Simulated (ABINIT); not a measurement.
**Quasiparticle gap of Li3OBr (Pm-3m) in ABINIT**

Wanted: ground state, empty states, screening and self-energy for Li3OBr (Pm-3m).

Calculated with ABINIT 10.8.3; LDA and many-body steps on it, plane waves.

Most raw output is cut from this account.

## Step 1: The structure

Symmetry: Pm-3m, No. 221, cubic system. The conventional cell has a = 3.949 Å, b = 3.949 Å, c = 3.949 Å, α = 90.00°, β = 90.00°, γ = 90.00°. Li has 2 O at 1.97 Å and 4 Br at 2.79 Å and 8 Li at 2.79 Å nearest. Br has 12 Li at 2.79 Å nearest. Nearest to O lie 6 Li at 1.97 Å. Farther neighbours and most contacts between anions are not listed.

As a file:

```cif
data_structure
_symmetry_space_group_name_H-M 'P 1'
_symmetry_Int_Tables_number 1
_cell_length_a 3.9486
_cell_length_b 3.9486
_cell_length_c 3.9486
_cell_angle_alpha 90.000
_cell_angle_beta 90.000
_cell_angle_gamma 90.000
_cell_volume 61.57
loop_
_atom_site_label
_atom_site_type_symbol
_atom_site_fract_x
_atom_site_fract_y
_atom_site_fract_z
_atom_site_occupancy
Li1 Li 0.50000 0.00000 0.00000 1
Li2 Li 0.00000 0.00000 0.50000 1
Li3 Li 0.00000 0.50000 0.00000 1
Br4 Br 0.50000 0.50000 0.50000 1
O5 O 0.00000 0.00000 0.00000 1
```

The cell and positions are those that the Materials Project relaxed with its own functionals (PBE, PBE+U or r2SCAN), kept fixed.

## Step 2: Ground state

This step: ABINIT 10.8.3; DFT, LDA, plane waves, norm-conserving pseudopotentials.

The ground-state density comes first.

Input file run.abi:

```
acell 3*1.0 Angstrom
rprim 
  3.948643000000 0.000000000000 0.000000000000
  0.000000000000 3.948643000000 0.000000000000
  0.000000000000 0.000000000000 3.948643000000
ntypat 3
znucl 3 35 8
natom 5
typat 1 1 1 2 3
xred 
  0.500000000000 0.000000000000 0.000000000000
  0.000000000000 0.000000000000 0.500000000000
  0.000000000000 0.500000000000 0.000000000000
  0.500000000000 0.500000000000 0.500000000000
  0.000000000000 0.000000000000 0.000000000000
pp_dirpath "pseudos"
pseudos "Li.upf, Br.upf, O.upf"
ecut 36
ngkpt 6 6 6
nshiftk 1
shiftk 0 0 0
kptopt 1
chksymbreak 0
nband 17
occopt 1
tolvrs 1e-10
nstep 60
prtwf 0
optforces 0
optstress 0
indata_prefix "in"
outdata_prefix "out"
tmpdata_prefix "tmp"
```

On the command line:

```bash
OMP_NUM_THREADS=1 mpirun -n 4 abinit run.abi > log
```

Wall time 13 s (4 MPI ranks of Intel Xeon Platinum 8488C (Sapphire Rapids), shared host); peak memory 0.37 GiB.

This step gave:

- total energy: -1466.3110 eV
- gap: 4.253 eV
- k of the valence top: 0.5, 0.5, 0
- k of the conduction bottom: 0.5, 0.5, 0
- least direct gap: 4.253 eV

The gap is direct, at (0.500, 0.500, 0.000).

## Step 3: Bands along the symmetry lines

Levels along a band path, at the cheap level, show where the edges lie and whether the meshes to come will hold them.

Input file run.abi:

```
acell 3*1.0 Angstrom
rprim 
  3.948643000000 0.000000000000 0.000000000000
  0.000000000000 3.948643000000 0.000000000000
  0.000000000000 0.000000000000 3.948643000000
ntypat 3
znucl 3 35 8
natom 5
typat 1 1 1 2 3
xred 
  0.500000000000 0.000000000000 0.000000000000
  0.000000000000 0.000000000000 0.500000000000
  0.000000000000 0.500000000000 0.000000000000
  0.500000000000 0.500000000000 0.500000000000
  0.000000000000 0.000000000000 0.000000000000
pp_dirpath "pseudos"
pseudos "Li.upf, Br.upf, O.upf"
ecut 36
iscf -2
irdden 1
kptopt 0
nkpt 50
kpt 
  0.00000000 0.00000000 0.00000000
  0.00000000 0.06250000 0.00000000
  0.00000000 0.12500000 0.00000000
  0.00000000 0.18750000 0.00000000
  0.00000000 0.25000000 0.00000000
  0.00000000 0.31250000 0.00000000
  0.00000000 0.37500000 0.00000000
  0.00000000 0.43750000 0.00000000
  0.00000000 0.50000000 0.00000000
  0.06250000 0.50000000 0.00000000
  0.12500000 0.50000000 0.00000000
  0.18750000 0.50000000 0.00000000
  0.25000000 0.50000000 0.00000000
  0.31250000 0.50000000 0.00000000
  0.37500000 0.50000000 0.00000000
  0.43750000 0.50000000 0.00000000
  0.50000000 0.50000000 0.00000000
  0.43750000 0.43750000 0.00000000
  0.37500000 0.37500000 0.00000000
  0.31250000 0.31250000 0.00000000
  0.25000000 0.25000000 0.00000000
  0.18750000 0.18750000 0.00000000
  0.12500000 0.12500000 0.00000000
  0.06250000 0.06250000 0.00000000
  0.00000000 0.00000000 0.00000000
  0.06250000 0.06250000 0.06250000
  0.12500000 0.12500000 0.12500000
  0.18750000 0.18750000 0.18750000
  0.25000000 0.25000000 0.25000000
  0.31250000 0.31250000 0.31250000
  0.37500000 0.37500000 0.37500000
  0.43750000 0.43750000 0.43750000
  0.50000000 0.50000000 0.50000000
  0.43750000 0.50000000 0.43750000
  0.37500000 0.50000000 0.37500000
  0.31250000 0.50000000 0.31250000
  0.25000000 0.50000000 0.25000000
  0.18750000 0.50000000 0.18750000
  0.12500000 0.50000000 0.12500000
  0.06250000 0.50000000 0.06250000
  0.00000000 0.50000000 0.00000000
  0.50000000 0.50000000 0.50000000
  0.50000000 0.50000000 0.43750000
  0.50000000 0.50000000 0.37500000
  0.50000000 0.50000000 0.31250000
  0.50000000 0.50000000 0.25000000
  0.50000000 0.50000000 0.18750000
  0.50000000 0.50000000 0.12500000
  0.50000000 0.50000000 0.06250000
  0.50000000 0.50000000 0.00000000
istwfk *1
nband 18
nbdbuf 2
tolwfr 1e-08
nstep 40
prtwf 0
prtvol 0
indata_prefix "in"
outdata_prefix "out"
tmpdata_prefix "tmp"
```

Elapsed: 16 s, on 4 MPI ranks; peak memory 0.36 GiB; 62 s of CPU time.

This step gave:

```
gap                        : 4.253 eV
k of the valence top       : 0.5, 0.5, 0
k of the conduction bottom : 0.5, 0.5, 0
least direct gap           : 4.253 eV
```

The gap is 4.253 eV, as in the run before at this level.

The electronic bands at the labelled points (eV, zero at the top of the highest filled band):

```
    point  band 8  band 9  band 10  band 11  band 12  band 13  band 14  band 15
        Γ   -2.96   -0.41    -0.41    -0.41     4.46     6.13     6.13    11.42
  halfway   -2.64   -0.89    -0.72    -0.72     5.30     5.86     7.88     9.00
        X   -2.10   -1.27    -1.27    -1.13     5.62     6.04     8.17     8.17
  halfway   -1.95   -1.17    -0.63    -0.39     4.99     6.83     7.63     7.76
        M   -1.80   -1.06     0.00     0.00     4.25     5.95     7.12     7.12
  halfway   -2.37   -1.15    -0.87    -0.24     5.13     7.35     7.82     8.16
        Γ   -2.96   -0.41    -0.41    -0.41     4.46     6.13     6.13    11.42
  halfway   -3.03   -0.75    -0.62    -0.62     6.45     7.23     7.35     7.35
        R   -3.69   -0.92    -0.92    -0.92     8.03     8.03     8.03     9.23
  halfway   -3.01   -1.10    -0.50    -0.26     6.19     6.40     7.43     8.07
        X   -2.10   -1.27    -1.27    -1.13     5.62     6.04     8.17     8.17
jump to R   -3.69   -0.92    -0.92    -0.92     8.03     8.03     8.03     9.23
  halfway   -2.89   -0.99    -0.45    -0.45     6.52     6.68     7.43     7.43
        M   -1.80   -1.06     0.00     0.00     4.25     5.95     7.12     7.12
```

## Step 4: Empty states on the mesh, 2×2×2 mesh, 40 bands

The sums over transitions need many empty states on a uniform mesh; this step solves for them.

Input file run.abi:

```
acell 3*1.0 Angstrom
rprim 
  3.948643000000 0.000000000000 0.000000000000
  0.000000000000 3.948643000000 0.000000000000
  0.000000000000 0.000000000000 3.948643000000
ntypat 3
znucl 3 35 8
natom 5
typat 1 1 1 2 3
xred 
  0.500000000000 0.000000000000 0.000000000000
  0.000000000000 0.000000000000 0.500000000000
  0.000000000000 0.500000000000 0.000000000000
  0.500000000000 0.500000000000 0.500000000000
  0.000000000000 0.000000000000 0.000000000000
pp_dirpath "pseudos"
pseudos "Li.upf, Br.upf, O.upf"
ecut 36
ngkpt 2 2 2
nshiftk 1
shiftk 0 0 0
kptopt 1
chksymbreak 0
iscf -2
irdden 1
istwfk *1
nband 40
nbdbuf 4
tolwfr 1e-09
nstep 60
prtvol 0
indata_prefix "in"
outdata_prefix "out"
tmpdata_prefix "tmp"
```

It took 4.8 s on 4 MPI ranks; peak memory 0.3 GiB.

This step gave:

```
gap                                                           : 4.253 eV
k of the valence top                                          : 0.5, 0.5, 0
k of the conduction bottom                                    : 0.5, 0.5, 0
least direct gap                                              : 4.253 eV
k points computed                                             : 4
lowest point of the top converged band, above the valence top : 26.25 eV
```

On this mesh the gap is 4.253 eV.

## Step 5: Screening, 2×2×2 mesh, 36 bands, screening to 87.1 eV

The RPA dielectric matrix is built and inverted for each q.

This step: RPA screening on LDA, plane waves, norm-conserving pseudopotentials.

Edit run.abi of step 4 so:

```diff
@@ -23,10 +23,11 @@
 chksymbreak 0
-iscf -2
-irdden 1
 istwfk *1
-nband 40
-nbdbuf 4
-tolwfr 1e-09
-nstep 60
-prtvol 0
+occopt 1
+irdwfk 1
+optdriver 3
+nband 36
+ecuteps 3.2
+inclvkb 2
+awtr 1
+symchi 1
 indata_prefix "in"
```

Run time: 3.4 s. Hardware: 4 MPI ranks; peak memory 0.53 GiB; 13 s of CPU time.

This step gave:

```
ε∞ with local fields, on this mesh, along the program's q direction : 4.485
the same without local fields                                       : 5.010
plasma frequency                                                    : 22.20 eV
plane waves in the screening matrix                                 : 123
```

Local fields lower ε∞ by 10 %. On a Γ-centred mesh this coarse the value itself is usually too large, while a short band sum pulls it down.

## Step 6: Self-energy, 2×2×2 mesh, 36 bands, screening to 87.1 eV

The self-energy is evaluated for the states that the input lists, and the levels follow from it, in one-shot runs by the linearised quasiparticle equation.

This step: G0W0 on LDA, plane waves, norm-conserving pseudopotentials.

Edit run.abi of step 5 so:

```diff
@@ -26,8 +26,17 @@
 irdwfk 1
-optdriver 3
+optdriver 4
 nband 36
+gwcalctyp 0
+ecutsigx 36
+symsigma 1
+nkptgw 2
+kptgw 
+  0.5000000000 0.5000000000 0.0000000000
+  0.0000000000 0.0000000000 0.0000000000
+bdgw 
+  10 13
+  9 14
 ecuteps 3.2
-inclvkb 2
-awtr 1
-symchi 1
+irdscr 1
+ppmodel 1
 indata_prefix "in"
```

Run time: 3.1 s. Hardware: 4 MPI ranks; peak memory 0.48 GiB.

Numbers from this step:

* G0W0 gap on the points computed: 6.074 eV
* starting gap on the mesh: 4.253 eV
* k of the valence top: 0.5, 0.5, 0
* k of the conduction bottom: 0.5, 0.5, 0
* Z at the valence top: 0.774
* Z at the conduction bottom: 0.84
* least direct G0W0 gap on the computed points: 6.074 eV

The gap on the mesh goes from 4.25 eV to 6.07 eV, a correction of +1.82 eV.

Limits: finite bands, cutoff and mesh; no spin-orbit coupling; coarse k mesh. v1 is the top filled band, c1 the lowest empty one. The levels before and after the correction (eV, zero at the valence-band top of each column):

```
           conduction bottom  valence top
Kohn-Sham               4.25         0.00
     G0W0               6.07         0.00
```

```
                       level  energy (eV)
Kohn-Sham  (0.5 0.5 0) v2-v1        0.000
Kohn-Sham     (0.5 0.5 0) c1        4.253
Kohn-Sham     (0.5 0.5 0) c2        5.952
     G0W0  (0.5 0.5 0) v2-v1        0.000
     G0W0     (0.5 0.5 0) c1        6.074
     G0W0     (0.5 0.5 0) c2        7.840
```

## Step 7: Where the time went

Times are wall times on 4 MPI ranks of Intel Xeon Platinum 8488C (Sapphire Rapids), shared host, good to a factor of about two.

```
                          step   time  share  memory (GiB)
                  ground state   13 s   33 %          0.37
bands along the symmetry lines   16 s   39 %          0.36
      empty states on the mesh  4.8 s   12 %           0.3
                     screening  3.4 s    8 %          0.53
                   self-energy  3.1 s    8 %          0.48
```

## Step 8: Results

| Property | Result |
| --- | --- |
| LDA gap | 4.25 eV, direct |
| G0W0 gap on the mesh | 6.07 eV |
| GW settings | 2×2×2 mesh, 36 bands, screening to 87.1 eV, Godby-Needs plasmon pole |
| known limits | not at the basis limit; no spin-orbit coupling; coarse k mesh |

**Reading.** G0W0 moves the gap on the mesh from 4.25 eV to 6.07 eV (+1.82 eV), with Z of 0.77 and 0.84 at the edges. Local fields lower the RPA ε∞ on this mesh from 5.01 to 4.49; a Γ-centred mesh this coarse tends to raise both, most where the direct gap is narrow, while a short band sum lowers them. Only 2 of the mesh's irreducible points were corrected, so a valley elsewhere could overtake. Bands and cutoff are finite, so the gap is not at the basis limit. The miss can reach some tenths of an eV and take either sign; the mesh is an error of its own. In the G0W0 run levels were corrected at 2 k points alone, so a gap called «on the mesh» is the least over those, and an edge elsewhere would be missed. The 2×2×2 mesh is coarse for this cell, which bears on the long-range parts of exchange and screening. The many-body steps are scalar-relativistic: spin-orbit coupling is not in them.

[Paths, hosts, dates, memory and timing lines, banners, echoed tables and standing remarks are left out of the program output.]

[Logs are printed without paths, hosts, clocks, repeated set-up lines and the standing remarks that a program may print on its own settings, such as how far it seeks lower states.]

[Runs of the session that timed out or met a known fault of the program may be left out.]

[Hosts, paths, dates, database ids (printed as entryN), source tags and the programs' standing remarks are cut or masked in the printed files.]

[G0W0 gaps are taken among the corrected bands and points alone; a level outside them can change the order at an edge.]

[Where the unnamed code stands beside ABINIT at settings called matched, ABINIT's density can come from a denser mesh and the files from another edition; pairs whose starting gaps differed by over 0.03 eV were left out, so agreement reads better than it is.]
